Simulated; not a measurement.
The crystal is BN (Qingsongite).

Symmetry: F-43m, No. 216, cubic system. Conventional cell: a = 3.615 Å, b = 3.615 Å, c = 3.615 Å, α = 90.00°, β = 90.00°, γ = 90.00°. B has 4 N at 1.57 Å nearest. Nearest to N lie 4 B at 1.57 Å. Farther neighbours and most contacts between anions are not listed.

```
B N
1.0
     0.00000    1.80750    1.80750
     1.80750    0.00000    1.80750
     1.80750    1.80750    0.00000
B N
1 1
Direct
  0.00000 0.00000 0.00000
  0.25000 0.25000 0.25000
```

The cell and positions come from the Crystallography Open Database and are kept as given unless a step says otherwise.

Gaps computed with an electronic-structure code without a self-energy: LDA 4.36 eV, PBE 4.47 eV, r2SCAN 4.99 eV, HSE06 5.78 eV, PBE0 6.55 eV and DDH-PBE0 6.27 eV.

**Question.** Estimate the G0W0@PBE gap with 8×8×8 mesh, 75 empty bands, screening to 200 eV, PAW set soft_1 files.

About 6.10 eV: on its mesh the run moves the gap from 4.47 eV by +1.63 eV. Among the scalar-relativistic levels given, DDH-PBE0 is nearest (+0.17 eV). Bands and cutoff are finite, so the gap is not at the basis limit. The miss can reach some tenths of an eV and take either sign; the mesh is an error of its own.

Measured cost of this study's runs, whether or not they are used above (BN, 2 atoms), all on 1 × NVIDIA H100 80GB HBM3 (shared by up to 6 runs) with 3 threads of AMD EPYC 7R13 (Zen 3), shared host:

| run | level | k-mesh | cutoff | empty bands | screening cutoff | frequencies | wall time |
| --- | --- | --- | --- | --- | --- | --- | --- |
| SCF and bands | PBE | 10×10×10 | 420 eV | – | – | – | 8.7 s |
| G0W0 | PBE | 8×8×8 | 420 eV | 75 | 200 eV | contour deformation | 26 s |
| SCF and bands | HSE06 | 8×8×8 | 420 eV | – | – | – | 36 s |
| SCF and bands | r2SCAN | 10×10×10 | 500 eV | – | – | – | 5.1 s |
| SCF and bands | PBE0 | 8×8×8 | 420 eV | – | – | – | 22 s |
| SCF and bands | LDA | 10×10×10 | 420 eV | – | – | – | 10 s |
| SCF and bands | dielectric-dependent PBE0 | 8×8×8 | 420 eV | – | – | – | 22 s |

[Paths, hosts, dates, memory and timing lines, banners, echoed tables and standing remarks are left out of the program output.]

[Logs are printed without paths, hosts, clocks, repeated set-up lines and the standing remarks that a program may print on its own settings, such as how far it seeks lower states.]

[Runs of the session that timed out or met a known fault of the program may be left out.]

[Cells called generated may have been cut or substituted from an entry of the Crystallography Open Database or the Materials Project.]

[Hosts, paths, dates, database ids (printed as entryN), source tags and the programs' standing remarks are cut or masked in the printed files.]
